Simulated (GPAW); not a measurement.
**C: plasmons and their dispersion**

Wanted: the plasmon energy of C and how it moves with q. The cell comes from an older database entry, whose edges can differ from later determinations, mostly by under a per cent.

Method: DFT, PBE, plane-wave PAW (GPAW data sets), scalar-relativistic, RPA, finite momentum transfer, in GPAW 26.7.0.

The database entry behind the starting cell differs from later determinations by our own check (an axis about 1.2 % long against later determinations), so it need not match the best structure at ambient conditions.

## 1. The structure

The structure is hexagonal, space group P6_3mc (No. 186). Conventional cell: a = 2.470 Å, b = 2.470 Å, c = 6.790 Å, α = 90.00°, β = 90.00°, γ = 120.00°. Nearest to C lie 3 C at 1.43 Å. Nearest to C lie 3 C at 1.43 Å.

## 2. Ground state

The self-consistent density comes first; it also tells whether there is a gap, which decides the occupations and the need for a Drude term.

This step: DFT, PBE, plane-wave PAW (GPAW data sets), scalar-relativistic, ground state (GPAW 26.7.0).

Contents of gs.py:

```python
from ase import Atoms
from ase.dft.bandgap import bandgap
from gpaw import GPAW, PW, FermiDirac

atoms = Atoms(['C', 'C', 'C', 'C'],
              cell=[[2.469999999972, 0.000000000000, 0.000000000000],
                    [-1.234999999986, 2.139082747324, 0.000000000000],
                    [0.000000000000, 0.000000000000, 6.790000000000]],
              scaled_positions=[[0.666666666667, 0.333333333333, 0.505000000000],
                                [0.333333333333, 0.666666666667, 0.005000000000],
                                [0.000000000000, 0.000000000000, 0.500000000000],
                                [0.000000000000, 0.000000000000, 0.000000000000]],
              pbc=[True, True, True])
atoms.calc = GPAW(mode=PW(450), xc='PBE', kpts={'size': (12, 12, 4), 'gamma': True},
                  occupations=FermiDirac(0.05), maxiter=150, txt='gs.txt')
print('energy (eV)', atoms.get_potential_energy())
print('Fermi level (eV)', atoms.calc.get_fermi_level())
print('valence electrons', atoms.calc.get_number_of_electrons())
print('gap (eV)', bandgap(atoms.calc, output=None)[0])
print('direct gap (eV)', bandgap(atoms.calc, direct=True, output=None)[0])
atoms.calc.write('gs.gpw')
```

On the command line:

```sh
$ OMP_NUM_THREADS=1 python gs.py
```

Numbers of over 12 decimals in the logs are rounded to 6 here.

The program printed:

```text
__  _  _
 | _ |_)|_||  |
 |__||  | ||/\| - 26.7.0

Versions:
  Python: 3.12.14
  ASE:    3.29.0
  Numpy:  2.5.5
  Scipy:  1.18.1
  Libxc:  7.0.0

Input parameters:
  mode=PW(ecut=450.000000),
  kpts=MonkhorstPack(size=(12, 12, 4), gamma=True),
  maxiter=150,
  occupations=Occupations(name='fermi-dirac', width=0.05, fixmagmom=False),
  xc=XC(name='PBE')

Diagonalizing LCAO Hamiltonian
Converting LCAO to pw mode

[...]
| band index |      eig [eV] | occ [0-2] |
|          0 |       -13.583 |     2.000 |
|          1 |       -13.308 |     2.000 |
|          2 |        -2.408 |     2.000 |
[...]
|         12 |        14.348 |     0.000 |
|         13 |        16.334 |     0.000 |

No gap
No difference between direct/indirect transitions

--- standard output ---
energy (eV) -36.712647
Fermi level (eV) 6.011347
valence electrons 16.0
gap (eV) 0.0
direct gap (eV) 0.0
[key lines of the parts left out:]
Converged in 9 steps
Free energy:     -36.713845
dipole moment: (-4.887656, -8.465657, -26.139503)  # |e|*Ang
```

Wall time 16 s (1 thread of Arm Neoverse V1, shared host); peak memory 0.14 GiB.

Read-outs, printed or worked out from the files:

```
energy       : -36.71 eV
Fermi energy : 6.011 eV
electrons    : 16
```

There are states at the Fermi level within the smearing, so the occupations stay smeared.

## 3. Bands for the response

The response needs many more empty bands than the density does.

This step: DFT, PBE, plane-wave PAW (GPAW data sets), scalar-relativistic, bands at fixed density (GPAW 26.7.0).

Contents of nscf.py:

```python
from ase.dft.bandgap import bandgap
from gpaw import GPAW, FermiDirac

calc = GPAW('gs.gpw').fixed_density(kpts={'size': (18, 18, 6), 'gamma': True}, nbands=34, convergence={'bands': 28},
                                    occupations=FermiDirac(0.05), txt='nscf.txt')
print('gap (eV)', bandgap(calc, output=None)[0])
print('direct gap (eV)', bandgap(calc, direct=True, output=None)[0])
print('top band over the Fermi level (eV)', min(calc.get_eigenvalues(kpt=k)[27] for k in range(len(calc.get_ibz_k_points()))) - calc.get_fermi_level())
calc.write('full.gpw', mode='all')
```

On the command line:

```sh
$ OMP_NUM_THREADS=1 python nscf.py
```

The program printed:

```text
Diagonalizing LCAO Hamiltonian
Converting LCAO to pw mode
convergence criteria:
- Maximum integral of absolute [eigenst]ate change: 4e-08 eV^2 / valence electron
maximum number of iterations: 150

SCF iterations
|iter     |      energy | eigst |  dens |
|iter:   1||             | +2.88 |       |
|iter:   2||             | +1.35 |       |
|iter:   3||             | -0.36 |       |
[...]
|iter:   8||             | -5.99 |       |
|iter:   9||             | -6.97 |       |
|iter:  10||             | -7.57c|       |
SCF steps: 10
  __  _  _
 | _ |_)|_||  |
 |__||  | ||/\| - 26.7.0

Versions:
  Python: 3.12.14
  ASE:    3.29.0
  Numpy:  2.5.5
  Scipy:  1.18.1
  Libxc:  7.0.0

Input parameters:
  mode=PW(ecut=450.000000),
  convergence={'bands': 28},
  gpts=array([14, 14, 35]),
  kpts=MonkhorstPack(size=(18, 18, 6), gamma=True),
  maxiter=150,
  nbands=34,
  occupations=Occupations(name='fermi-dirac', width=0.05, fixmagmom=False),
  parallel={},
  xc=XC(name='PBE')

--- standard output ---
gap (eV) 0.0
direct gap (eV) 0.0
top band over the Fermi level (eV) 27.787922
```

Wall time 98 s (1 thread); peak memory 0.26 GiB.

## 4. Loss at finite momentum

The inverse dielectric function at finite momentum is what electrons and inelastic X-rays measure.

This step: DFT, PBE, plane-wave PAW (GPAW data sets), scalar-relativistic, RPA, finite momentum transfer (GPAW 26.7.0).

Contents of eels.py:

```python
import numpy as np
from gpaw.response.df import DielectricFunction

df = DielectricFunction('full.gpw', frequencies={'type': 'nonlinear', 'domega0': 0.03, 'omega2': 8},
                        ecut=50,
                        eta=0.1,
                        nbands=28,
                        txt='df.txt')
for i, q_c in enumerate([[0.0000000000, 0.0000000000, 0.1666666667], [0.0000000000, 0.0000000000, 0.3333333333], [0.0000000000, 0.0000000000, 0.5000000000]]):
    df.get_eels_spectrum(xc='RPA', q_c=np.array(q_c), filename=f'eels_{i}.csv')
```

On the command line:

```sh
$ OMP_NUM_THREADS=1 python eels.py
```

The program printed:

```text
Using integrator: PointIntegrator
NonLinearFrequencyDescriptor(from 0.000 to 51.823 eV, 470 points)
Nonperiodic BCs:  [False False False]
Using integrator: PointIntegrator
NonLinearFrequencyDescriptor(from 0.000 to 51.823 eV, 470 points)
Nonperiodic BCs:  [False False False]
Using integrator: PointIntegrator

Calculating chi0 body with:
    Ground state adapter containing:
    Number of spins: 1
    Number of kpoints: 1944
    Number of irreducible kpoints: 202
    Number of completely occupied states: 6
    Number of partially occupied states: 10

    Linear response parametrization:
    q_c: [0.0, 0.0, 0.1666666667]
    Number of frequency points: 470
    Planewave cutoff: 50.0
    Number of bands: 28
    Number of planewaves: 38
    Broadening (eta): 0.1

Integrating chi0 body.

Symmetries of q_c:
    Direct symmetries (Uq -> q): 6
    Indirect symmetries (TUq -> q): 0
In total 6 allowed symmetries.

384 groups of equivalent kpoints. 80.246914% reduction.

Integral kind: spectral function
```

Wall time 32 s (1 thread); peak memory 0.2 GiB.

Read-outs, printed or worked out from the files:

- centre of weight of the strongest loss peak in the window: 18.15 eV

The loss function −Im 1/ε(q,E) has structure finer than the step of the table below, so its rows give means over 0.5 eV, whole bins alone (the curve runs from 0 to 27.6 eV). Peaks (eV: height): q = 0.15 Å⁻¹ 0.46: 0.400, 14.31: 0.601, 18.27: 2.23; q = 0.31 Å⁻¹ 14.13: 0.639, 18.27: 2.23; q = 0.46 Å⁻¹ 14.31: 0.489, 18.05: 2.44.

The momentum lies along (0.00, 0.00, 1.00); shown as far as the bands summed reach, 28 eV; sum at mesh points, not converged in k. Loss function −Im 1/ε(q,E) against energy loss; means over each step:

```tsv
energy loss (eV)	q = 0.15 Å⁻¹	q = 0.31 Å⁻¹	q = 0.46 Å⁻¹
0.5	0.191	0.106	0.0342
1.0	0.0236	0.0491	0.0857
1.5	0.0622	0.0628	0.0591
2.0	0.0714	0.0640	0.0502
2.5	0.0662	0.0645	0.0669
3.0	0.0596	0.0578	0.0550
3.5	0.112	0.100	0.0880
4.0	0.138	0.137	0.128
4.5	0.0981	0.102	0.104
5.0	0.0616	0.0586	0.0594
5.5	0.0355	0.0336	0.0314
6.0	0.0212	0.0217	0.0217
6.5	0.0152	0.0159	0.0156
7.0	0.0122	0.0120	0.0110
7.5	0.00980	0.00955	0.00962
8.0	0.00840	0.00812	0.00771
8.5	0.00831	0.00805	0.00778
9.0	0.00906	0.00838	0.00749
9.5	0.00929	0.00895	0.00834
10.0	0.0123	0.0109	0.00979
10.5	0.0203	0.0157	0.0133
11.0	0.0761	0.0333	0.0206
11.5	0.122	0.104	0.0424
12.0	0.163	0.133	0.101
12.5	0.281	0.233	0.181
13.0	0.343	0.351	0.237
13.5	0.423	0.270	0.303
14.0	0.478	0.541	0.451
14.5	0.548	0.554	0.444
15.0	0.449	0.343	0.387
15.5	0.193	0.213	0.236
16.0	0.213	0.249	0.262
16.5	0.364	0.408	0.377
17.0	0.593	0.587	0.640
17.5	1.20	1.22	1.32
18.0	1.85	2.02	2.09
18.5	1.69	1.50	1.24
19.0	0.807	0.768	0.700
19.5	0.532	0.494	0.466
20.0	0.506	0.496	0.469
20.5	0.444	0.430	0.427
21.0	0.445	0.443	0.432
21.5	0.527	0.500	0.447
22.0	0.510	0.475	0.439
22.5	0.490	0.472	0.427
23.0	0.499	0.446	0.390
23.5	0.372	0.358	0.324
24.0	0.362	0.350	0.341
24.5	0.351	0.347	0.319
25.0	0.415	0.396	0.381
25.5	0.364	0.377	0.434
26.0	0.346	0.396	0.454
26.5	0.389	0.429	0.471
27.0	0.418	0.438	0.477
```

## 5. Loss with ALDA

The adiabatic LDA kernel adds short-range exchange and correlation to the response; in crystals it binds no excitons.

This step: DFT, PBE, plane-wave PAW (GPAW data sets), scalar-relativistic, linear-response TDDFT with the ALDA kernel, finite momentum transfer (GPAW 26.7.0).

Contents of eels.py:

```python
import numpy as np
from gpaw.response.df import DielectricFunction

df = DielectricFunction('full.gpw', frequencies={'type': 'nonlinear', 'domega0': 0.03, 'omega2': 8},
                        ecut=50,
                        eta=0.1,
                        nbands=28,
                        txt='df.txt')
for i, q_c in enumerate([[0.0000000000, 0.0000000000, 0.3333333333], [0.0000000000, 0.0000000000, 0.5000000000]]):
    df.get_eels_spectrum(xc='ALDA', q_c=np.array(q_c), filename=f'eels_{i}.csv')
```

On the command line:

```sh
$ OMP_NUM_THREADS=1 python eels.py
```

The program printed:

```text
Using integrator: PointIntegrator
NonLinearFrequencyDescriptor(from 0.000 to 51.823 eV, 470 points)
Nonperiodic BCs:  [False False False]
Using integrator: PointIntegrator
NonLinearFrequencyDescriptor(from 0.000 to 51.823 eV, 470 points)
Nonperiodic BCs:  [False False False]
Using integrator: PointIntegrator

Calculating chi0 body with:
    Ground state adapter containing:
    Number of spins: 1
    Number of kpoints: 1944
    Number of irreducible kpoints: 202
    Number of completely occupied states: 6
    Number of partially occupied states: 10

    Linear response parametrization:
    q_c: [0.0, 0.0, 0.3333333333]
    Number of frequency points: 470
    Planewave cutoff: 50.0
    Number of bands: 28
    Number of planewaves: 32
    Broadening (eta): 0.1

Integrating chi0 body.

Symmetries of q_c:
    Direct symmetries (Uq -> q): 6
    Indirect symmetries (TUq -> q): 0
In total 6 allowed symmetries.

384 groups of equivalent kpoints. 80.246914% reduction.

Integral kind: spectral function
```

Wall time 22 s (1 thread); peak memory 0.26 GiB.

Read-outs, printed or worked out from the files:

| Property | Result |
| --- | --- |
| centre of weight of the strongest loss peak in the window | 17.98 eV |

The loss function −Im 1/ε(q,E) has structure finer than the step of the table below, so its rows give means over 1 eV, whole bins alone (the curve runs from 0 to 27.6 eV). Peaks (eV: height): q = 0.31 Å⁻¹ 14.0: 0.564, 18.0: 2.42; q = 0.46 Å⁻¹ 13.9: 0.509, 18.0: 2.63, 27.5: 0.642.

The momentum lies along (0.00, 0.00, 1.00); shown as far as the bands summed reach, 28 eV; sum at mesh points, not converged in k. Loss function −Im 1/ε(q,E) against energy loss; means over each step:

```tsv
energy loss (eV)	q = 0.31 Å⁻¹	q = 0.46 Å⁻¹
1	0.0771	0.0687
2	0.0611	0.0544
3	0.0616	0.0558
4	0.113	0.110
5	0.0566	0.0556
6	0.0208	0.0206
7	0.0114	0.0112
8	0.00827	0.00793
9	0.00853	0.00794
10	0.0118	0.0109
11	0.0502	0.0226
12	0.165	0.135
13	0.347	0.302
14	0.434	0.387
15	0.214	0.222
16	0.292	0.304
17	0.786	0.860
18	2.03	1.95
19	0.734	0.651
20	0.482	0.457
21	0.481	0.467
22	0.528	0.483
23	0.475	0.422
24	0.388	0.370
25	0.454	0.470
26	0.494	0.564
27	0.529	0.565
```

## 6. Summary of results

```json
{
  "centre of weight of the strongest loss peak in the window (loss at finite momentum, q = 0.15 per Å)": "18.2 eV",
  "centre of weight of the strongest loss peak in the window (loss with ALDA, q = 0.31 per Å)": "18.0 eV"
}
```

In words: At q = 0.15 Å⁻¹ the loss function has distinct maxima near 14.3 eV, 18.3 eV, 21.7 eV and 25.1 eV. Loss at finite momentum: the centre of weight of the main loss peak, taken over the points above half height, moves from 18.2 eV at q = 0.15 Å⁻¹ to 18.0 eV at 0.46 Å⁻¹. Heights and fine structure depend on the k-mesh and the broadening typed. The window ends at 28 eV, and stronger loss can lie above it. 

[Machine, clock and banner lines and Python warnings are left out of the logs.]

[Logs are printed without paths, hosts, clocks, repeated set-up lines and the standing remarks that a program may print on its own settings, such as how far it seeks lower states.]

[Hosts, paths, dates, database ids (printed as entryN), source tags and the programs' standing remarks are cut or masked in the printed files.]
